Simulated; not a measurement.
# SrBr2 (Pnma): Br_i (6-fold void), q = 0, part 2 of 3

Wanted: the geometry of Br_i (6-fold void) at charge 0 in SrBr2 (Pnma), and the states that it brings. We take a cell of 72 host atoms with 1 Br put in.

Plane-wave PAW DFT, PBEsol; relaxation and single points of a defect supercell.

So far: Set-up; Relaxation, PBEsol.

## 3. Levels and charges at this geometry

Level of this step: plane-wave PAW DFT, PBEsol; single point of a neutral defect supercell on the structure relaxed with PBEsol; PAW set soft_1.

Defect states can disperse in a cell of this size, so the energy is taken again at a 2×2×2 shifted mesh, on the relaxed structure. This run also reports how far each state near the gap is spread, and the spin density at the nuclei.

The sampling is now a 2×2×2 shifted mesh.

Contents of q0_M1.point/input.yaml:

```yaml
crystal:
  checkpoint: "../q0_M1.relax.run"
  host: checkpoint
basis:
  ecutwfc: 420
  xc_grid: 2
hamiltonian:
  xc: pbesol
  pseudopotentials: { kind: paw, paw: { folder: soft_1 }, xc_functional: pbe }
kpoints:
  mp_grid: { grid: [2, 2, 2], shift: [0.5, 0.5, 0.5] }
magnetization:
  spin_polarized: true
  initial_magnetization: 1
  spin_locking: { lock_magnetization: hard }
scf:
  occupations: { method: fermi_dirac, width: 0.01 }
  max_iter: 80
output:
  forces: true
  eigenvalues: true
  charged_corrections:
    epsilon: [3.26, 3.26, 3.29]
    static_epsilon: [6.43, 6.55, 6.35]
    defect_position: [0.824038, 0.75, 0.29641]
  eigenstates: { localisation: true }
  populations: true
  efg: {}
  band_densities: [{ bands: [v1, v1] }, { bands: [c1, c1] }]
  write_density: true
  write_potential: true
  volumetric_format: npy
checkpoint:
  read: "../q0_M1.relax.run"
  write: "../q0_M1.point.run"
  compress: false
  write_wavefunctions: false
  write_every: 100000
```

Run with:

```
$ dft run input.yaml --threads 8 --pin off --max-ram 15073MiB --backend cpu --events-out ev --progress --plain --runs-dir out
```

Numbers of over 12 decimals in the logs are rounded to 6 here.

What it wrote:

```text
[...]
crystal.checkpoint: the structure is that of <dir>, a `relax` run, at its step 8: its result, under pbesol at a charge of 0 e; 73 atoms read, 0 with a starting moment; crystal.structure_sha256 for this input is
Sr: output.efg is read without spin–orbit coupling, which moves field gradients at and beside such atoms by some per cent and up to a factor of two; PAW files take it under magnetization.noncollinear and magnetization.spin_orbit
[...]
Crystal: 73 atoms, lattice volume = 2431.172 Å³
Basis set: ecut = 420 eV, 47533 PW (Γ), exchange–correlation on 160×192×216 points (8 copies of the dense FFT grid, shifted against one another)
Bands: 365, of which v1, the nominal top of the filled ones, is band 292 counted from 1 (291 counted from 0)
Symmetry: 1 space group operations
[...]
k-points: 4 of 8 (time reversal used)
[...]
Stability of the state it starts from, as read at its close in the collinear treatment: not read negative (Ritz values of 1 − χ₀K, real part plus size of imaginary part, from 1.0 to 1.3, by its mixing steps under no symmetry); [...]
Starting moments: Σ|m| = 1 μB on 73 of 73 sites; this step starts from the density that it was given
[...]
iter 1 solved again at ethr=5.24e-8 eV; its pass at ethr=3.10e-3 eV (dr2=3.06e-4 eV) is discarded
[...]
SCF iter   4: F=-218054.490112 eV  HF=-218054.490112 eV  |F-HF|=1.92e-9  |Δ(HF+E_count)|=   1.73e-8  Δρ=1.86e-7 (↑1.86e-7 ↓1.82e-7)  dr2=4.76e-9  dr2_m=1.45e-10  M=1.000 μB ∫|m|=1.076 μB  ethr=5.95e-12  ⟨swp⟩=8.0  Hψ=17880  notcnv=0
SCF 1 converged in 4 iterations: F = -218054.490112 eV  dr2 = 4.76e-9
[...]
SCF converged after 4 iterations
Magnetization: 1.0000 μB (292.0000 up, 291.0000 down)
Absolute magnetization: 1.0601 μB (∫|ρ↑−ρ↓|, with the PAW one-centre terms)
[...]
Per-site moments (μB) at R_I (Å): [(0.000816357, 1.229967), (4.0084094989119495e-6, 1.254362), (4.480256171124806e-5, 1.253741), [... 70 left out ...]
Free energy (F): -218054.490112 eV
[...]
Internal energy: -218054.490112 eV  (E = F + TS)
E sigma→0 (E₀):  -218054.490112 eV
Fermi energy:    3.521163 (↑ 5.531980, ↓ 3.455282) eV
[...]
--- Forces (eV/Å), atoms counted from 1 ---
  atom   1  Sr     0.00297598    -0.00437358    -0.00249341
  atom   2  Sr     0.00301299    -0.00205173    -0.00464066
  [... 25 atoms left out ...]
  atom  28  Sr     0.00037007     0.01051057     0.00373094
  [... 5 atoms left out ...]
  atom  34  Br    -0.00055335     0.00443288     0.00173042
  atom  35  Br    -0.00009097    -0.01008731     0.00944874
  [... 13 atoms left out ...]
  atom  49  Sr     0.00184679     0.00183184    -0.00339909
  [... 2 atoms left out ...]
  atom  52  Sr     0.00329814    -0.00779731     0.00776464
  [... 1 atom left out ...]
  atom  54  Br    -0.00417915    -0.00202872    -0.00491054
  atom  55  Br     0.00376034    -0.00057775     0.00095857
  [... 1 atom left out ...]
  atom  57  Br    -0.00289508    -0.00240223     0.00380170
  atom  58  Br    -0.00326309     0.00022636    -0.00037640
  [... 14 atoms left out ...]
  atom  73  Br     0.00291791     0.00531307    -0.00224877
  max |Σ_I F_I| component: 3.28e-6 eV/Å
--- PAW observables at the nuclei: V_zz in 10²¹ V/m², potentials from the cell's mean, atoms counted from 1 ---
  [... 54 lines on atoms farther from the defect left out ...]
  atom  28  Sr V_zz =    -3.562256   η = 0.4015   by run symmetry: allowed
            electrostatic potential = -5505.768355 V   contact ρ = 413722.607795 e/Å³   contact ρ_s (e/Å³): all electrons -0.053701, valence -0.053301
  [... 10 lines on atoms farther from the defect left out ...]
  atom  34  Br V_zz =    -4.320319   η = 0.2780   by run symmetry: allowed
[...]
atom  35  Br V_zz =    -5.280998   η = 0.9072   by run symmetry: allowed
[...]
atom  49  Sr V_zz =    +0.954323   η = 0.0957   by run symmetry: allowed
[...]
atom  52  Sr V_zz =    -3.541899   η = 0.4095   by run symmetry: allowed
[...]
atom  54  Br V_zz =    -4.298366   η = 0.8107   by run symmetry: allowed
[...]
atom  55  Br V_zz =    +5.866209   η = 0.4011   by run symmetry: allowed
[...]
atom  57  Br V_zz =   +26.935121   η = 0.0351   by run symmetry: allowed
[...]
atom  58  Br V_zz =    -4.297149   η = 0.2849   by run symmetry: allowed
[...]
atom  73  Br V_zz =   +47.852727   η = 0.0193   by run symmetry: allowed
[...]
--- Band table (eV; the first three rows and the last of 8) ---
[...]
[... further k-points left out ...]
--- Löwdin populations: 73 sites ---
  site symbol       q [e]    m [muB]
     0     Sr      8.4086     0.0004
     1     Sr      8.4083     0.0000
  [... 25 atoms left out ...]
    27     Sr      8.4090    -0.0010
  [... 5 atoms left out ...]
    33     Br      7.6654     0.0178
    34     Br      7.6726     0.0026
  [... 13 atoms left out ...]
    48     Sr      8.4080    -0.0002
  [... 2 atoms left out ...]
    51     Sr      8.4091    -0.0010
  [... 1 atom left out ...]
    53     Br      7.6776     0.0011
    54     Br      7.6123     0.0963
  [... 1 atom left out ...]
    56     Br      7.4246     0.3484
    57     Br      7.6655     0.0177
  [... 14 atoms left out ...]
    72     Br      7.3168     0.4734
  spilling = 0.009768 (of n_electrons = 583.000000)
--- Band densities, each state counted as filled ---
  window                                       electrons  max residual (eV)  cut levels
  bands: [v1, v1]                    1.000000 + 1.000000             5.8e-5           0
  bands: [c1, c1]                    1.000000 + 1.000000             1.6e-4           0
```

Wall time 13 min (8 threads of Arm Neoverse N1, shared host); peak memory 10 GiB; 88 min of CPU time.

Under PBEsol at a 2×2×2 shifted mesh the largest force component on this structure is 0.01 eV/Å.

From eigenstates.tsv, first k-point; energies on the run's zero. The participation number counts the atoms that a state is spread over, of 73; bands count from 0.

```csv
spin,band,energy (eV),occupation,participation,largest share on,share
down,285,2.789,1.00,31.3,Br33,0.08
down,286,2.804,1.00,32.6,Br7,0.06
down,287,2.820,1.00,27.3,Br9,0.10
down,288,2.875,1.00,24.0,Br9,0.11
down,289,3.071,1.00,7.0,Br73,0.32
down,290,3.116,1.00,6.4,Br73,0.31
down,291,3.795,0.00,3.2,Br73,0.44
down,292,7.820,0.00,71.6,Sr52,0.02
down,293,7.949,0.00,62.4,Sr61,0.03
down,294,8.005,0.00,59.7,Sr16,0.03
down,295,8.057,0.00,48.6,Sr3,0.05
up,286,2.801,1.00,32.6,Br7,0.07
up,287,2.817,1.00,26.7,Br9,0.11
up,288,2.869,1.00,25.1,Br9,0.10
up,289,2.996,1.00,8.7,Br73,0.27
up,290,3.047,1.00,7.8,Br73,0.26
up,291,3.248,1.00,4.1,Br73,0.37
up,292,7.817,0.00,71.6,Sr52,0.02
up,293,7.947,0.00,62.4,Sr61,0.03
up,294,8.004,0.00,59.7,Sr16,0.03
up,295,8.055,0.00,48.4,Sr3,0.05
up,296,8.093,0.00,50.8,Sr64,0.04
```

Under PBEsol at the first k-point of a 2×2×2 shifted mesh, the highest filled state is spin up, spread over 4 of 73 atoms, and the lowest empty one, 0.55 eV above it, is spin down, spread over 3 of 73 atoms.

Valence electrons by atom (Löwdin), nearest atoms first, with the excess over far atoms of the same element, which can also hold differences between inequivalent host sites (the log counts sites from 0):

```csv
atom,distance from the centre (Å),electrons,excess
Br73,0.66,7.317,-0.361
Sr28,2.96,8.409,0.001
Sr52,2.96,8.409,0.001
Br54,3.01,7.678,0.000
Br34,3.05,7.665,-0.012
Br58,3.05,7.666,-0.012
Br57,3.26,7.425,-0.253
Br55,3.37,7.612,-0.066
```

The largest moments in the atoms' spheres: Br73 0.40, Br57 0.29, Br55 0.09, Br34 0.02, Br58 0.02, Br72 0.01 μB.

Isotropic hyperfine couplings from the contact spin densities (Fermi contact term with core polarisation, no dipolar part), the largest:

```csv
atom,isotope,distance from the centre (Å),contact spin density (e/Å³),A (MHz)
Br55,79Br,3.37,0.577,96.1
Br57,79Br,3.26,0.300,50.0
Br34,79Br,3.05,0.0756,12.6
Br58,79Br,3.05,0.0743,12.4
Br73,79Br,0.66,-0.0606,-10.1
Br72,79Br,6.86,0.0530,8.8
Br48,79Br,6.86,0.0519,8.6
Br66,79Br,6.48,0.0298,5.0
Br35,79Br,3.63,-0.0233,-3.9
Br59,79Br,3.64,-0.0230,-3.8
```

Spin density in the ac plane at fractional y = 0.750, through the centre, with atoms of Sr and Br within 0.45 Å of it.

Values in e/Å³, 13 rows by 16 columns, each cell a mean:
```
0.00 0.00 0.00 0.00 0.00 0.00 0.00 0.00 0.00 0.00 0.00 0.00 0.00 0.00 0.00 0.00
0.00 0.00 0.00 0.00 0.00 0.00 0.00 0.00 0.00 0.00 0.00 0.00 0.00 0.00 0.00 0.00
0.00 0.00 0.00 0.00 0.00 0.00 0.00 0.00 0.00 0.00 0.00 0.00 0.00 0.00 0.00 0.00
0.00 0.00 0.00 0.00 0.00 0.00 0.00 0.00 0.00 0.00 0.00 0.00 0.00 0.00 0.00 0.00
0.00 0.00 0.00 0.00 0.00 0.00 0.00 0.00 0.00 0.00 0.00 0.00 0.00 0.00 0.00 0.00
0.00 0.00 0.00 0.00 0.00 0.00 0.00 0.00 0.00 0.00 0.00 0.00 0.00 0.00 0.00 0.00
0.00 0.00 0.00 0.00 0.00 0.00 0.00 0.01 0.05 0.08 0.01 0.01 0.00 0.00 0.00 0.00
0.00 0.00 0.00 0.00 0.00 0.00 0.00 0.00 0.03 0.02 0.09 0.03 0.03 0.03 0.00 0.00
0.01 0.02 0.01 0.02 0.00 0.00 0.00 0.00 0.00 0.00 0.01 0.01 0.11 0.05 0.11 0.02
0.00 0.02 0.00 0.01 0.00 0.00 0.00 0.00 0.00 0.00 0.00 0.00 0.00 0.04 0.05 0.01
0.00 0.00 0.00 0.00 0.00 0.00 0.00 0.00 0.00 0.00 0.00 0.00 0.00 0.00 0.00 0.00
0.00 0.00 0.00 0.00 0.00 0.00 0.00 0.00 0.00 0.00 0.00 0.00 0.00 0.00 0.00 0.00
0.00 0.00 0.00 0.00 0.00 0.00 0.00 0.00 0.00 0.00 0.00 0.00 0.00 0.00 0.00 0.00
```
Columns run along a (11.2 Å), rows up along c (15.4 Å). Atoms in or near the plane, at fractional coordinates: Sr at (0.83, 0.07), Sr at (0.33, 0.18), Br at (0.60, 0.19), Br at (0.12, 0.31), Br at (0.11, 0.06), Br at (0.62, 0.44), Sr at (0.84, 0.56), Sr at (0.33, 0.68), Br at (0.61, 0.69), Br at (0.12, 0.81), Br at (0.11, 0.56), Br at (0.62, 0.94), Br at (0.83, 0.34).

Electrostatic potential energy in the ac plane at fractional y = 0.750, through the centre, with atoms of Sr and Br within 0.45 Å of it. With pseudopotentials it is smooth inside the atoms' cores, unlike the true potential.

Values in eV, 13 rows by 16 columns, each cell a mean:
```
  9   7   7   8   8   9  10  10   4 -38 -47  -4   6   5   7   8
  8  -1  -5   6   9   9   9  10   7  -8 -12   5   9   9   9  10
  3 -41 -52  -6   7   6   7   8   9   8   8   8   8   9  10  10
  9   5   3   3 -18 -40 -16   4   1 -31 -26   4   9   9   9  10
  8   6   6   3 -23 -47 -20   4   1 -29 -24   3   3  -1   2   7
 -3 -46 -42   0   6   5   7   8   9   8   8   3 -28 -65 -37   2
  5 -10  -8   6   9   9   9   9   4 -19 -18   2  -2 -17  -4   5
  9   8   7   8   9   9   9   9   1 -37 -37   0   3  -2   5   9
  4 -31 -38  -2   8   9   9   9   9   7   7   6 -25 -59 -23   7
  6 -17 -22   1   2  -2   3   7   7  -1   2   8   5  -3   4   9
  9   9   8   2 -37 -66 -29   3  -9 -55 -38   4   7   6   7   9
  2 -19 -14   3  -3 -15  -1   7   7  -1   2   3 -21 -41 -14   5
 -4 -42 -32   3   8   8   9   9   9   7   6   3 -24 -45 -16   4
```
Columns run along a (11.2 Å; values clipped at the 3rd and 97th percentile), rows up along c (15.4 Å). Atoms in or near the plane, at fractional coordinates: Sr at (0.83, 0.07), Sr at (0.33, 0.18), Br at (0.60, 0.19), Br at (0.12, 0.31), Br at (0.11, 0.06), Br at (0.62, 0.44), Sr at (0.84, 0.56), Sr at (0.33, 0.68), Br at (0.61, 0.69), Br at (0.12, 0.81), Br at (0.11, 0.56), Br at (0.62, 0.94), Br at (0.83, 0.34).

Valence density in the ac plane at fractional y = 0.750, through the centre, with atoms of Sr and Br within 0.45 Å of it. It is the smooth field of the valence electrons, not physical close to the nuclei.

Ten even steps from '_' (0.0 e/Å³) to '@' (2.5 e/Å³), each cell a mean:
```
______..__________________________..--==--==::..________________
__________________________________::==::..----..________________
______......______________________..::------..__________________
__..--==----::..________________________________________________
__::==::__----..________________________________________________
__..::------::..____________________........____________________
________..______..++####==..____..::--------..__________________
________________==@@%%@@@@--____..--==__..==::__________________
______....______..++####==..______..------::..______....________
__::--------..__________________________________..++%%%%**::____
..--==__..==::..________________________________--%%@@%%@@==..__
__::----==--..______________________........____..--****==..____
______....________________________::==----==::__________________
__________________________________::==....==::..________________
______......______________________..::----::..__..::----::..____
__..--==----::________________________________..----....==::..__
__::==::__----..________________________________::==------..____
__..::------::______________________......________......________
________________..==****--..____..::----==--..__________________
______________..==@@%%@@%%--____::==--__::==::__________________
______....______::++%%##==..____..::------::..____......________
..::----==--..__________________________________--##%%%%++::____
..----__::==::________________________________..==@@%%@@##::____
__::------::..________________________......____..--++==::______
```
Columns run along a (11.2 Å), rows up along c (15.4 Å). Atoms in or near the plane, at fractional coordinates: Sr at (0.83, 0.07), Sr at (0.33, 0.18), Br at (0.60, 0.19), Br at (0.12, 0.31), Br at (0.11, 0.06), Br at (0.62, 0.44), Sr at (0.84, 0.56), Sr at (0.33, 0.68), Br at (0.61, 0.69), Br at (0.12, 0.81), Br at (0.11, 0.56), Br at (0.62, 0.94), Br at (0.83, 0.34).

(Continued in part 3 of 3.)

[Logs are printed without paths, hosts, clocks, repeated set-up lines and the standing remarks that a program may print on its own settings, such as how far it seeks lower states.]

[Hosts, paths, dates, database ids (printed as entryN), source tags and the programs' standing remarks are cut or masked in the printed files.]

[A defect's name tells the site on which it was built; relaxed atoms can leave that site.]

[For some hosts the program warned that the k-mesh of the response run may be too coarse for force constants and the static dielectric constant; such warnings are not shown here.]
